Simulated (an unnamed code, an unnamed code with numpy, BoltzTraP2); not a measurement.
## AgCl: electron mobility, acoustic against temperature, fitted and tested on a withheld row

System: AgCl, 2 Ag and 2 Cl in the cell, space group Cmcm. Cell as run: a = 5.621, b = 5.621, c = 3.767 Å, angles 90.0, 90.0, 142.0°, 4 atoms. From the study “AgCl: polar coupling, polarons and model mobilities”.

Method: DFT LDA, scalar-relativistic, plane waves, PAW (unnamed code). Settings shared by all rows: cutoff 420 eV. The relaxation-time mobilities include in-scattering, computed again from the inputs after a first pass without it. The continuum model cannot tell whether a carrier traps itself on a few atoms, as holes do in many halides and oxides. Two models stand side by side: the polaron model dresses the carrier and counts polar modes alone, while the relaxation-time model keeps the bare mass and adds acoustic and impurity scattering, so their mobilities need not agree. Hellwarth's formula also reads low where kT is well under the phonon energy, by about 3kT/2ħω. These are closed-form models on parabolic, isotropic bands, good for trends.

Models at n = N_ionised = 1e16 cm^-3; no intervalley or optical deformation scattering.

Computed values, one withheld:

| temperature (K) | electron mobility, acoustic (cm²/Vs) |
| --- | --- |
| 100 | 43900 |
| 150 | 23900 |
| 200 | 15500 |
| 300 | 8460 |
| 400 | 5490 |
| 500 | 3930 |
| 700 | ? |

**Question.** Choose a law, fit it, and give the withheld electron mobility, acoustic (temperature = 700 K).

**Law.** Phonon-limited mobilities often follow a power of the temperature over a limited range, a straight line of ln μ against ln T. Only rows from 200 K up are used. In symbols, ln μ = c0 + c1 ln T, with electron mobility, acoustic in cm²/Vs.

**Fit.** Least squares on 4 rows: the means are 5.80205 for ln T and 8.8947 for ln μ; the sums about the means are Sxx = 0.469506 and Sxy = -0.703241. So c1 = Sxy/Sxx = -1.4978 and c0 = 8.8947 − c1 × 5.80205 = 17.585.

| temperature (K) | ln T | ln μ | computed | fit | computed − fit |
| --- | --- | --- | --- | --- | --- |
| 200 | 5.2983 | 9.6486 | 15500 | 15509.5 | -9.5 |
| 300 | 5.7038 | 9.0431 | 8460 | 8449.4 | 10.6 |
| 400 | 5.9915 | 8.6107 | 5490 | 5491.4 | -1.4 |
| 500 | 6.2146 | 8.2764 | 3930 | 3931.5 | -1.5 |

The exponent is c1 = -1.5, so μ goes as T^-1.5 over this range. This recovers the T^(−3/2) law that the deformation-potential formula has built in.

**Prediction.** At temperature = 700 K, ln T = 6.5511, the fit gives ln μ = 7.7728, so the law predicts 2375.0 cm²/Vs. The computed value is 2370 cm²/Vs, 5.0 below the prediction. The row lies beyond the fitted rows, so this is an extrapolation.

Measured cost of this study's runs, whether or not they are used above (LDA, AgCl, 4 atoms), all on 2 threads of Intel Xeon Platinum 8488C (Sapphire Rapids), shared host:

| program | run | k-mesh | cutoff | dense mesh | runs | wall time |
| --- | --- | --- | --- | --- | --- | --- |
| unnamed code | SCF | 6×6×6 | 420 eV | – | 1 | 3.4 s |
| unnamed code | cell relaxation | 10×10×10 | 420 eV | – | 3 | 21 to 64 s each |
| unnamed code | SCF, dense-mesh levels and bands, from a saved state | 10×10×10 | 420 eV | 14×14×12 | 1 | 20 s |
| unnamed code | SCF and states at listed k-points, from a saved state | 10×10×10 | 420 eV | – | 3 | 6.3 to 12 s each |
| BoltzTraP2 | BoltzTraP2 interpolation and integration | – | – | 14×14×12 | 1 | 7.2 s |
| unnamed code | relaxation of atoms and states at listed k-points | 8×8×8 | 420 eV | – | 8 | 12 to 19 s each |
| unnamed code | SCF | 8×8×8 | 420 eV | – | 2 | 4.6 to 9.5 s each |
| unnamed code | DFPT phonons | 10×10×10 | 420 eV | – | 1 | 10 min |

[Hosts, paths, dates, database ids (printed as entryN), source tags and the programs' standing remarks are cut or masked in the printed files.]
